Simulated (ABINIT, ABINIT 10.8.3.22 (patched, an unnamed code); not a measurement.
# NaHO (R3m): G0W0 on several meshes in ABINIT

How does the mesh move the gap of NaHO (R3m)?

Method: LDA and many-body steps on it, plane waves, in ABINIT 10.8.3.22 (patched build).

### Step 1. Starting point

The structure is trigonal, space group R3m (No. 160). Conventional cell: a = 3.811 Å, b = 3.811 Å, c = 7.622 Å, α = 90.00°, β = 90.00°, γ = 120.00°. Nearest to Na lie 3 H at 2.26 Å and 6 O at 2.44 to 2.65 Å. Nearest to H lie 1 O at 0.97 Å and 3 Na at 2.26 Å. Nearest to O lie 1 H at 0.97 Å and 6 Na at 2.44 to 2.65 Å. Farther neighbours and most contacts between anions are not listed.

Coordinates:

```cif
data_structure
_symmetry_space_group_name_H-M 'R3m:H'
_symmetry_Int_Tables_number 160
_cell_length_a 3.8113
_cell_length_b 3.8113
_cell_length_c 7.6215
_cell_angle_alpha 90.000
_cell_angle_beta 90.000
_cell_angle_gamma 120.000
_cell_volume 95.88
loop_
_atom_site_label
_atom_site_type_symbol
_atom_site_symmetry_multiplicity
_atom_site_Wyckoff_symbol
_atom_site_fract_x
_atom_site_fract_y
_atom_site_fract_z
_atom_site_occupancy
Na1 Na 3 a 0.33333 0.66667 0.68070 1
H1 H 3 a 0.33333 0.66667 0.27997 1
O1 O 3 a 0.33333 0.66667 0.15254 1
```

The cell and positions are those that the Materials Project relaxed with its own functionals (PBE, PBE+U or r2SCAN), kept fixed.

### Step 2. Empty states on the mesh, 4×4×4 mesh, 63 bands

This step: ABINIT 10.8.3.22 (patched build); DFT, LDA, plane waves, norm-conserving pseudopotentials.

The sums over transitions need many empty states on a uniform mesh; this step solves for them.

Contents of run.abi:

```
acell 3*1.0 Angstrom
rprim 
  1.905653384186 1.100229494321 2.540512334809
  -1.905653384186 1.100229494321 2.540512334809
  -0.000000000000 -2.200458988704 2.540512334782
ntypat 3
znucl 11 1 8
natom 3
typat 1 2 3
xred 
  0.014030000000 0.014030000000 0.014030000000
  0.613306000000 0.613306000000 0.613306000000
  0.485869000000 0.485869000000 0.485869000000
pp_dirpath "pseudos"
pseudos "Na.upf, H.upf, O.upf"
ecut 38
ngkpt 4 4 4
nshiftk 1
shiftk 0 0 0
kptopt 1
chksymbreak 0
iscf -2
irdden 1
istwfk *1
nband 63
nbdbuf 4
tolwfr 1e-09
nstep 60
prtvol 0
indata_prefix "in"
outdata_prefix "out"
tmpdata_prefix "tmp"
```

Launch:

```sh
abinit run.abi > log
```

Numbers of over 12 decimals in the logs are rounded to 6 here.

Log:

```text
.Version 10.8.3.22 of ABINIT. v10.8.2 released Aug 2026.

 Symmetries : space group R3 m (#160); Bravais hR (rhombohedral)
[... echo of the input left out ...]
== DATASET  1 ==================================================================
-   mpi_nproc: 1, omp_nthreads: -1 (-1 if OMP is not activated)

--- !DatasetInfo
iteration_state: {dtset: 1, }
dimensions: {natom: 3, nkpt: 13, mband: 63, nsppol: 1, nspinor: 1, nspden: 1, mpw: 2428, }
cutoff_energies: {ecut:  38.0, pawecutdg:  -1.0, }
[...]
2.02891    2.06750    2.12065    2.12491    2.12491    2.15888    2.15888    2.17199
   2.17199    2.20666    2.22491    2.28781    2.31586    2.37171    2.37171    2.54843
   2.61626    2.61626    2.67791    2.67791    2.71611    2.71611    2.78936
 prteigrs : prtvol=0 or 1, do not print more k-points.

== END DATASET(S) ==============================================================
================================================================================

 -outvars: echo values of variables after computation  --------
            nband          63
             nkpt          13
          spgroup         160
 [... the other variables as echoed above ...]

 Calculation completed.
```

Elapsed: 60 s, on 1 MPI rank of Arm Neoverse N1, shared host; peak memory 0.09 GiB.

This step gave:

```
gap                                                           : 3.075 eV
k of the valence top                                          : 0, 0, 0
k of the conduction bottom                                    : 0, 0, 0
least direct gap                                              : 3.075 eV
k points computed                                             : 13
lowest point of the top converged band, above the valence top : 72.7023 eV
```

On this mesh the gap is 3.075 eV.

The density comes from a self-consistent run that is not shown.

### Step 3. Screening, 4×4×4 mesh, 29 bands, screening to 114.3 eV

The RPA dielectric matrix is built and inverted for each q.

This step: RPA screening on LDA, plane waves, norm-conserving pseudopotentials.

run.abi: that of step 2 with these lines changed.

```diff
@@ -21,10 +21,11 @@
 chksymbreak 0
-iscf -2
-irdden 1
 istwfk *1
-nband 63
-nbdbuf 4
-tolwfr 1e-09
-nstep 60
-prtvol 0
+occopt 1
+irdwfk 1
+optdriver 3
+nband 29
+ecuteps 4.2
+inclvkb 2
+awtr 1
+symchi 1
 indata_prefix "in"
```

Launch:

```sh
abinit run.abi > log
```

Log:

```text
.Version 10.8.3.22 of ABINIT. v10.8.2 released Aug 2026.

 Symmetries : space group R3 m (#160); Bravais hR (rhombohedral)
[... echo of the input left out ...]
== DATASET  1 ==================================================================
-   mpi_nproc: 1, omp_nthreads: -1 (-1 if OMP is not activated)

--- !DatasetInfo
iteration_state: {dtset: 1, }
dimensions: {natom: 3, nkpt: 13, mband: 29, nsppol: 1, nspinor: 1, nspden: 1, mpw: 2428, }
cutoff_energies: {ecut:  38.0, pawecutdg:  -1.0, }
electrons: {nelect:   1.60000000E+01, charge:   0.00000000E+00, occopt:   1.00000000E+00, tsmear:   1.00000000E-02, }

 SCREENING: Calculation of the susceptibility and dielectric matrices

 Based on a program developped by R.W. Godby, V. Olevano, G. Onida, and L. Reining.
 Incorporated in ABINIT by V. Olevano, G.-M. Rignanese, and M. Torrent.
.Using double precision arithmetic ; gwpc =  8

[... cell and pseudopotentials left out ...]
--------------------------------------------------------------------------------

 ==== K-mesh for the wavefunctions ====
 Number of points in the irreducible wedge :    13
[... list of points left out ...]
 Together with  6 symmetry operations and time-reversal symmetry
 yields    64 points in the full Brillouin Zone.

 ==== Q-mesh for the screening function ====
 Number of points in the irreducible wedge :    13
[... list of points left out ...]
 Together with  6 symmetry operations and time-reversal symmetry
 yields    64 points in the full Brillouin Zone.

 setmesh: FFT mesh size selected  =    24x   24x   24
          total number of points  =        13824

 vcoul_init : cutoff-mode = AUXILIARY_FUNCTION
 q-points for optical limit:   1
     1)      0.000010    0.000020    0.000030

- screening: taking advantage of time-reversal symmetry
- Maximum band index for partially occupied states nbvw = 8
- Remaining bands to be divided among processors   nbcw = 21
- Number of bands treated by each node ~21

 Number of electrons calculated from density =   16.0000; Expected =   16.0000
 average of density, n =  0.074186
 r_s =    1.4764
 omega_plasma =   26.2735 [eV]

 calculating chi0 at frequencies [eV] :
  1    0.000000E+00    0.000000E+00
  2    0.000000E+00    2.627347E+01

--------------------------------------------------------------------------------
  q-point number  1        q = ( 0.000000, 0.000000, 0.000000) [r.l.u.]
--------------------------------------------------------------------------------
[... chi0 elements left out ...]
 For q-point:  0.000010 0.000020 0.000030
  dielectric constant =   2.3647
  dielectric constant without local fields =   2.5774

  Average fulfillment of the sum rule on Im[epsilon] for q-point    1 :     26.22  [%]
[... wings left out ...]
  q-point number  2        q = ( 0.250000, 0.000000, 0.000000) [r.l.u.]
--------------------------------------------------------------------------------
[... chi0 elements left out ...]
  Average fulfillment of the sum rule on Im[epsilon] for q-point    2 :     42.87  [%]

 [... 11 further q-points ...]
```

It took 32 s on 1 MPI rank; peak memory 0.16 GiB.

This step gave:

| Item | Value |
| --- | --- |
| ε∞ with local fields, on this mesh, along the program's q direction | 2.365 |
| the same without local fields | 2.577 |
| plasma frequency | 26.27 eV |
| plane waves in the screening matrix | 89 |

Local fields lower ε∞ by 8 %. On a Γ-centred mesh this coarse the value itself is usually too large, while a short band sum pulls it down.

### Step 4. 4×4×4

The self-energy is evaluated for the states that the input lists, and the levels follow from it, in one-shot runs by the linearised quasiparticle equation.

This step: G0W0 on LDA, plane waves, norm-conserving pseudopotentials.

run.abi: that of step 3 with these lines changed.

```diff
@@ -24,8 +24,15 @@
 irdwfk 1
-optdriver 3
+optdriver 4
 nband 29
+gwcalctyp 0
+ecutsigx 38
+symsigma 1
+nkptgw 1
+kptgw 
+  0.0000000000 0.0000000000 0.0000000000
+bdgw 
+  7 11
 ecuteps 4.2
-inclvkb 2
-awtr 1
-symchi 1
+irdscr 1
+ppmodel 1
 indata_prefix "in"
```

Launch:

```sh
abinit run.abi > log
```

Log:

```text
.Version 10.8.3.22 of ABINIT. v10.8.2 released Aug 2026.

 Symmetries : space group R3 m (#160); Bravais hR (rhombohedral)
[... echo of the input left out ...]
== DATASET  1 ==================================================================
-   mpi_nproc: 1, omp_nthreads: -1 (-1 if OMP is not activated)

--- !DatasetInfo
iteration_state: {dtset: 1, }
dimensions: {natom: 3, nkpt: 13, mband: 29, nsppol: 1, nspinor: 1, nspden: 1, mpw: 2428, }
cutoff_energies: {ecut:  38.0, pawecutdg:  -1.0, }
electrons: {nelect:   1.60000000E+01, charge:   0.00000000E+00, occopt:   1.00000000E+00, tsmear:   1.00000000E-02, }

 SIGMA: Calculation of the GW corrections

 Based on a program developped by R.W. Godby, V. Olevano, G. Onida, and L. Reining.
 Incorporated in ABINIT by V. Olevano, G.-M. Rignanese, and M. Torrent.
.Using double precision arithmetic ; gwpc =  8

[... cell and pseudopotentials left out ...]
--------------------------------------------------------------------------------

 ==== K-mesh for the wavefunctions ====
 Number of points in the irreducible wedge :    13
[... list of points left out ...]
 Together with  6 symmetry operations and time-reversal symmetry
 yields    64 points in the full Brillouin Zone.

 ==== Q-mesh for screening function ====
 Number of points in the irreducible wedge :    13
[... list of points left out ...]
 Together with  6 symmetry operations and time-reversal symmetry
 yields    64 points in the full Brillouin Zone.

 vcoul_init : cutoff-mode = AUXILIARY_FUNCTION
 q-points for optical limit:   1
     1)      0.000010    0.000020    0.000030
 setmesh: FFT mesh size selected  =    36x   36x   36
          total number of points  =        46656

 Number of electrons calculated from density =   16.0000; Expected =   16.0000
 average of density, n =  0.074186
 r_s =    1.4764
 omega_plasma =   26.2735 [eV]

 === KS Band Gaps ===
  >>>> For spin  1
   Minimum direct gap =   3.0749 [eV], located at k-point      :   0.0000  0.0000  0.0000
   Fundamental gap    =   3.0749 [eV], Top of valence bands at :   0.0000  0.0000  0.0000
                                       Bottom of conduction at :   0.0000  0.0000  0.0000
 SIGMA fundamental parameters:
 PLASMON POLE MODEL  1
 number of plane-waves for SigmaX                 2413
 number of plane-waves for SigmaC and W             89
 number of plane-waves for wavefunctions          2413
 number of bands                                    29
 number of independent spin polarizations            1
 number of spinorial components                      1
 number of k-points in IBZ                          13
 number of q-points in IBZ                          13
 number of symmetry operations                       6
 number of k-points in BZ                           64
 number of q-points in BZ                           64
 number of frequencies for dSigma/dE                 9
 frequency step for dSigma/dE [eV]                0.25
 number of omega for Sigma on real axis              0
 max omega for Sigma on real axis  [eV]           0.00
 zcut for avoiding poles [eV]                     0.10

 EPSILON^-1 parameters (SCR file):
 dimension of the eps^-1 matrix on file             89
 dimension of the eps^-1 matrix used                89
 number of plane-waves for wavefunctions          2413
 number of bands                                    29
 number of q-points in IBZ                          13
 number of frequencies                               2
 number of real frequencies                          1
 number of imag frequencies                          1

 matrix elements of self-energy operator (all in [eV])

 Perturbative Calculation

--- !SelfEnergy_ee
iteration_state: {dtset: 1, }
kpoint     : [   0.000,    0.000,    0.000, ]
spin       : 1
KS_gap     :    3.075
QP_gap     :    5.980
Delta_QP_KS:    2.905
data: !SigmaeeData |
     Band     E0 <VxcDFT>   SigX SigC(E0)      Z dSigC/dE  Sig(E)    E-E0       E
        7  -0.702 -18.927 -24.865   4.399   0.788  -0.270 -20.139  -1.213  -1.915
        8  -0.702 -18.927 -24.865   4.399   0.788  -0.270 -20.139  -1.213  -1.915
        9   2.373 -10.279  -5.721  -2.600   0.864  -0.157  -8.587   1.692   4.065
       10  12.151  -7.750  -2.331  -3.157   0.865  -0.156  -5.792   1.958  14.109
       11  12.151  -7.750  -2.331  -3.157   0.865  -0.156  -5.792   1.958  14.109

== END DATASET(S) ==============================================================
================================================================================

 -outvars: echo values of variables after computation  --------
           etotal      0.0000000000E+00
            nband          29
             nkpt          13
          spgroup         160
 [... the other variables as echoed above ...]

 Calculation completed.
```

Run time: 5.2 s. Hardware: 1 MPI rank; peak memory 0.16 GiB.

Numbers from this step:

* G0W0 gap on the points computed: 5.98 eV
* starting gap on the mesh: 3.075 eV
* k of the valence top: 0, 0, 0
* k of the conduction bottom: 0, 0, 0
* Z at the valence top: 0.788
* Z at the conduction bottom: 0.864
* least direct G0W0 gap on the computed points: 5.98 eV

The gap on the mesh goes from 3.07 eV to 5.98 eV, a correction of +2.91 eV.

### Step 5. Empty states on the mesh, 6×6×6 mesh, 33 bands

This step: DFT, LDA, plane waves, norm-conserving pseudopotentials.

run.abi: that of step 4 with these lines changed.

```diff
@@ -16,3 +16,3 @@
 ecut 38
-ngkpt 4 4 4
+ngkpt 6 6 6
 nshiftk 1
@@ -21,18 +21,10 @@
 chksymbreak 0
+iscf -2
+irdden 1
 istwfk *1
-occopt 1
-irdwfk 1
-optdriver 4
-nband 29
-gwcalctyp 0
-ecutsigx 38
-symsigma 1
-nkptgw 1
-kptgw 
-  0.0000000000 0.0000000000 0.0000000000
-bdgw 
-  7 11
-ecuteps 4.2
-irdscr 1
-ppmodel 1
+nband 33
+nbdbuf 4
+tolwfr 1e-09
+nstep 60
+prtvol 0
 indata_prefix "in"
```

Launch:

```sh
abinit run.abi > log
```

Log:

```text
.Version 10.8.3.22 of ABINIT. v10.8.2 released Aug 2026.

 Symmetries : space group R3 m (#160); Bravais hR (rhombohedral)
[... echo of the input left out ...]
== DATASET  1 ==================================================================
-   mpi_nproc: 1, omp_nthreads: -1 (-1 if OMP is not activated)

--- !DatasetInfo
iteration_state: {dtset: 1, }
dimensions: {natom: 3, nkpt: 32, mband: 33, nsppol: 1, nspinor: 1, nspden: 1, mpw: 2432, }
cutoff_energies: {ecut:  38.0, pawecutdg:  -1.0, }
[...]
0.70792    0.82733    0.94200    0.94200    0.94787    1.06558    1.26880    1.26880
   1.29021    1.36053    1.49689    1.53709    1.53709    1.72584    1.72584    1.74789
   1.74790
 prteigrs : prtvol=0 or 1, do not print more k-points.

== END DATASET(S) ==============================================================
================================================================================

 -outvars: echo values of variables after computation  --------
            nband          33
             nkpt          32
          spgroup         160
 [... the other variables as echoed above ...]

 Calculation completed.
```

Elapsed: 52 s, on 1 MPI rank; peak memory 0.09 GiB.

This step gave:

| Item | Value |
| --- | --- |
| gap | 3.075 eV |
| k of the valence top | 0, 0, 0 |
| k of the conduction bottom | 0, 0, 0 |
| least direct gap | 3.075 eV |
| k points computed | 32 |
| lowest point of the top converged band, above the valence top | 39.31 eV |

On this mesh the gap is 3.075 eV.

[end of part 1 of 2]

[Paths, hosts, dates, memory and timing lines, banners, echoed tables and standing remarks are left out of the program output.]

[Logs are printed without paths, hosts, clocks, repeated set-up lines and the standing remarks that a program may print on its own settings, such as how far it seeks lower states.]

[Runs of the session that timed out or met a known fault of the program may be left out.]

[Hosts, paths, dates, database ids (printed as entryN), source tags and the programs' standing remarks are cut or masked in the printed files.]

[G0W0 gaps are taken among the corrected bands and points alone; a level outside them can change the order at an edge.]

[Where the unnamed code stands beside ABINIT at settings called matched, ABINIT's density can come from a denser mesh and the files from another edition; pairs whose starting gaps differed by over 0.03 eV were left out, so agreement reads better than it is.]
